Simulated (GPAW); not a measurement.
# Optical spectrum of LiMgBN2, level by level, part 2 of 2

Settings are changed, step by step, from a base run on LiMgBN2.

GPAW 26.7.0; DFT, LDA, plane-wave PAW (GPAW data sets), scalar-relativistic, RPA, optical limit.

So far, electronic dielectric constant ε∞, mean over x, y and z (by symmetry where fewer were run): step 4 (dielectric function, RPA) 3.01.

## (8) Broadening, 0.5 eV

Only the lines' width or shape changes, not the transitions.

Input file df.py:

```python
from gpaw.response.df import DielectricFunction

df = DielectricFunction('full.gpw', frequencies={'type': 'nonlinear', 'domega0': 0.03, 'omega2': 8},
                        ecut=80,
                        eta=0.5,
                        nbands=36,
                        txt='df.txt')
for direction in ['x']:
    df.get_dielectric_function(xc='RPA', direction=direction, filename=f'df_{direction}.csv')
```

The run is started by

```bash
$ OMP_NUM_THREADS=1 python df.py
```

What it wrote:

```text
Using integrator: PointIntegrator
NonLinearFrequencyDescriptor(from 0.000 to 100.485 eV, 541 points)
Nonperiodic BCs:  [False False False]
Using integrator: PointIntegrator
NonLinearFrequencyDescriptor(from 0.000 to 100.485 eV, 541 points)
Nonperiodic BCs:  [False False False]

Calculating chi0 body with:
    Ground state adapter containing:
    Number of spins: 1
    Number of kpoints: 1000
    Number of irreducible kpoints: 102
    Number of completely occupied states: 12
    Number of partially occupied states: 12

    Linear response parametrization:
[...]
Calculating chi0 optical extensions with:
    Ground state adapter containing:
    Number of spins: 1
    Number of kpoints: 1000
    Number of irreducible kpoints: 102
    Number of completely occupied states: 12
    Number of partially occupied states: 12

    Linear response parametrization:
    Number of frequency points: 541
    Planewave cutoff: 80.0
    Number of bands: 36
    Number of planewaves: 103
    Broadening (eta): 0.5
Integrating chi0 head and wings.

Symmetries of q_c:
    Direct symmetries (Uq -> q): 8
    Indirect symmetries (TUq -> q): 8
In total 16 allowed symmetries.

102 groups of equivalent kpoints. 89.8% reduction.

Integral kind: spectral function wings
```

Elapsed: 29 s, on 1 thread of Arm Neoverse V2, shared host; peak memory 0.52 GiB.

This step gave:

| Property | Result |
| --- | --- |
| electronic dielectric constant ε∞ along x | 2.697 |

The Im ε has structure finer than the step of the table below, so its rows give means over 0.5 eV, whole bins alone (the curve runs from 0 to 15.0 eV). Peaks (eV: height): base run 7.21: 2.89, 8.15: 3.02, 12.83: 2.93; broadening, 0.5 eV 8.39: 2.45, 12.67: 2.28.

The runs together. Table of Im ε by photon energy; means over each step:

| photon energy (eV) | base run | broadening, 0.5 eV |
| --- | --- | --- |
| 0.5 | 0.00262 | 0.0129 |
| 1.0 | 0.00547 | 0.0269 |
| 1.5 | 0.00884 | 0.0434 |
| 2.0 | 0.0133 | 0.0648 |
| 2.5 | 0.0205 | 0.0969 |
| 3.0 | 0.0427 | 0.156 |
| 3.5 | 0.212 | 0.261 |
| 4.0 | 0.267 | 0.365 |
| 4.5 | 0.329 | 0.507 |
| 5.0 | 0.671 | 0.749 |
| 5.5 | 0.960 | 1.05 |
| 6.0 | 1.49 | 1.47 |
| 6.5 | 2.34 | 1.93 |
| 7.0 | 2.57 | 2.20 |
| 7.5 | 2.52 | 2.29 |
| 8.0 | 2.63 | 2.37 |
| 8.5 | 2.89 | 2.43 |
| 9.0 | 2.52 | 2.23 |
| 9.5 | 1.84 | 1.92 |
| 10.0 | 1.57 | 1.74 |
| 10.5 | 1.70 | 1.78 |
| 11.0 | 2.04 | 1.91 |
| 11.5 | 2.05 | 2.01 |
| 12.0 | 2.40 | 2.15 |
| 12.5 | 2.62 | 2.26 |
| 13.0 | 2.70 | 2.18 |
| 13.5 | 1.94 | 1.81 |
| 14.0 | 1.34 | 1.42 |
| 14.5 | 1.04 | 1.13 |

ε∞ along x stays at 2.70, at about the same cost with the bands' step included (this step alone took 29 s, against 30 s). The two runs hold different numbers of directions, so their times don't compare closely.

## (9) Scissors of 1.5 eV

A scissors shift moves all empty bands up rigidly, as a cheap stand-in for the quasiparticle correction.

df.py, as its differences from that of step 8:

```diff
@@ -4,4 +4,5 @@
                         ecut=80,
-                        eta=0.5,
+                        eta=0.1,
                         nbands=36,
+                        eshift=1.5,
                         txt='df.txt')
```

The run is started by

```bash
$ OMP_NUM_THREADS=1 python df.py
```

What it wrote:

```text
Using integrator: PointIntegrator
NonLinearFrequencyDescriptor(from 0.000 to 100.485 eV, 541 points)
Nonperiodic BCs:  [False False False]
Using integrator: PointIntegrator
NonLinearFrequencyDescriptor(from 0.000 to 100.485 eV, 541 points)
Nonperiodic BCs:  [False False False]

Calculating chi0 body with:
    Ground state adapter containing:
    Number of spins: 1
    Number of kpoints: 1000
    Number of irreducible kpoints: 102
    Number of completely occupied states: 12
    Number of partially occupied states: 12

    Linear response parametrization:
[...]
Calculating chi0 optical extensions with:
    Ground state adapter containing:
    Number of spins: 1
    Number of kpoints: 1000
    Number of irreducible kpoints: 102
    Number of completely occupied states: 12
    Number of partially occupied states: 12

    Linear response parametrization:
    Number of frequency points: 541
    Planewave cutoff: 80.0
    Number of bands: 36
    Number of planewaves: 103
    Broadening (eta): 0.1
Integrating chi0 head and wings.

Symmetries of q_c:
    Direct symmetries (Uq -> q): 8
    Indirect symmetries (TUq -> q): 8
In total 16 allowed symmetries.

102 groups of equivalent kpoints. 89.8% reduction.

Integral kind: spectral function wings
```

Wall time 29 s (1 thread); peak memory 0.52 GiB.

Read-outs, printed or worked out from the files:

```
electronic dielectric constant ε∞ along x : 2.474
```

The Im ε has structure finer than the step of the table below, so its rows give means over 0.5 eV, whole bins alone (the curve runs from 0 to 15.0 eV). Peaks (eV: height): base run 7.21: 2.89, 8.15: 3.02, 12.83: 2.93; scissors of 1.5 eV 8.70: 2.90, 9.62: 3.03, 14.31: 2.97.

The runs together. Table of Im ε by photon energy; means over each step:

| photon energy (eV) | base run | scissors of 1.5 eV |
| --- | --- | --- |
| 0.5 | 0.00262 | 0.00145 |
| 1.0 | 0.00547 | 0.00297 |
| 1.5 | 0.00884 | 0.00462 |
| 2.0 | 0.0133 | 0.00651 |
| 2.5 | 0.0205 | 0.00880 |
| 3.0 | 0.0427 | 0.0117 |
| 3.5 | 0.212 | 0.0159 |
| 4.0 | 0.267 | 0.0228 |
| 4.5 | 0.329 | 0.0448 |
| 5.0 | 0.671 | 0.214 |
| 5.5 | 0.960 | 0.270 |
| 6.0 | 1.49 | 0.334 |
| 6.5 | 2.34 | 0.675 |
| 7.0 | 2.57 | 0.967 |
| 7.5 | 2.52 | 1.50 |
| 8.0 | 2.63 | 2.35 |
| 8.5 | 2.89 | 2.59 |
| 9.0 | 2.52 | 2.54 |
| 9.5 | 1.84 | 2.65 |
| 10.0 | 1.57 | 2.92 |
| 10.5 | 1.70 | 2.54 |
| 11.0 | 2.04 | 1.86 |
| 11.5 | 2.05 | 1.59 |
| 12.0 | 2.40 | 1.72 |
| 12.5 | 2.62 | 2.06 |
| 13.0 | 2.70 | 2.06 |
| 13.5 | 1.94 | 2.42 |
| 14.0 | 1.34 | 2.65 |
| 14.5 | 1.04 | 2.74 |

ε∞ along x goes from 2.70 to 2.47, at about the same cost with the bands' step included (this step alone took 29 s, against 30 s). The two runs hold different numbers of directions, so their times don't compare closely.

## (10) Cost and result

Missteps, static runs and runs along another axis are left out of this table.

Times include the step that made the bands; memory is that of the last step alone.

Times are for 1 thread of Arm Neoverse V2, shared host. The runs compared:

| no. | run | electronic dielectric constant ε∞ along x | time | memory (GiB) |
| --- | --- | --- | --- | --- |
| 1 | dielectric function, RPA | 2.703 | 3.8 min | 0.52 |
| 2 | ALDA kernel | 2.887 | 3.8 min | 0.91 |
| 3 | broadening, 0.5 eV | 2.697 | 3.7 min | 0.52 |
| 4 | scissors of 1.5 eV | 2.474 | 3.7 min | 0.52 |

## (11) Results

```
electronic dielectric constant ε∞, mean over x, y and z (by symmetry where fewer were run) (RPA) : 3.01
```

What this shows: ε∞, missteps apart, moves most in “scissors of 1.5 eV, E ∥ x” (-8 %), “ALDA kernel, E ∥ x” (+7 %) and “local-field cutoff, 20 eV, E ∥ z” (+5 %). It changes by under 1 % in “broadening, 0.5 eV, E ∥ x”. On the mesh the gap is 2.34 eV and the least direct gap 3.24 eV, so on this mesh the band edges lie at different points. Across the runs of step 10 the electronic dielectric constant ε∞ along x runs from 2.47 (scissors of 1.5 eV) to 2.89 (ALDA kernel). In the base spectrum excitons and phonon-assisted transitions are missing; LDA gaps are as a rule too small, which pulls the onset down and ε∞ up. In the base run the sum runs over mesh points 0.23 Å⁻¹ apart with no interpolation, so peaks are partly noise of the mesh and static values carry its error. Besides steps told in other documents, this task had 1 run with a known fault of program or setting; those not told in a step above aren't shown.

[Machine, clock and banner lines and Python warnings are left out of the logs.]

[Logs are printed without paths, hosts, clocks, repeated set-up lines and the standing remarks that a program may print on its own settings, such as how far it seeks lower states.]

[Hosts, paths, dates, database ids (printed as entryN), source tags and the programs' standing remarks are cut or masked in the printed files.]
